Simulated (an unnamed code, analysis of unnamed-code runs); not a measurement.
Entries from a set of simulations; values are calculated unless marked as measured.

**YPO4 (I4_1/amd):H_i (+1), core-level shifts**

The cell holds 49 atoms: 8 Y, 8 P, 32 O and 1 H. Its edges and angles: a = 9.052 Å, b = 9.052 Å, c = 9.634 Å, α = 57.9°, β = 57.9°, γ = 64.3°. It derives from YPO4 (space group I4_1/amd). Nearest the centre at fractional (0.839, 0.286, 0.911): H49 at 0.80 Å, O28 at 1.55 Å, O35 at 1.65 Å, O17 at 1.95 Å, O40 at 1.95 Å, Y8 at 2.33 Å, Y1 at 2.38 Å, P15 at 2.78 Å. The cell carries charge +2.

| Property | Result |
| --- | --- |
| method | plane-wave PAW DFT, LDA; single point of a charged defect supercell with a full core hole on one atom (and 1 further level or step) |
| program | unnamed code and analysis of the unnamed code runs 0.2.0 |
| settings of one run | cutoff 420 eV, 1×1×1 k-mesh, smearing width 0.01 eV, hole atom 7, distance 2.328 Å, cell from the host's, relaxed in a run of its own |
| cost | 7 runs, 63 s in all on 4 threads of Arm Neoverse V1, shared host (the runs of this entry) |
| notes | The cell carries charge +2 in a uniform background. One k-point samples the zone, so gaps and level spacings can miss the band edges. The program’s warnings: stability check not made. Keep in mind: sampling at the zone centre alone can move energies of charged and open-shell states by tenths of an eV or more in cells of this size; LDA makes the gap too small and tends to spread out bound carriers. |
| shift of O 1s on O28, 1.5 Å from the centre | +2.03 eV |
| shift of O 1s on O35, 1.7 Å from the centre | +0.28 eV |
| shift of O 1s on O40, 1.9 Å from the centre | -0.19 eV |
| shift of O 1s on O17, 1.9 Å from the centre | -0.14 eV |

The largest shift is +2.03 eV, on O28: a higher binding energy, as for an atom that has lost valence charge or screens less. Total-energy differences hold the final-state screening. The far atom is only some ångströms off, so it stands for the bulk roughly; holes see their images.

[Hosts, paths, dates, database ids (printed as entryN), source tags and the programs' standing remarks are cut or masked in the printed files.]
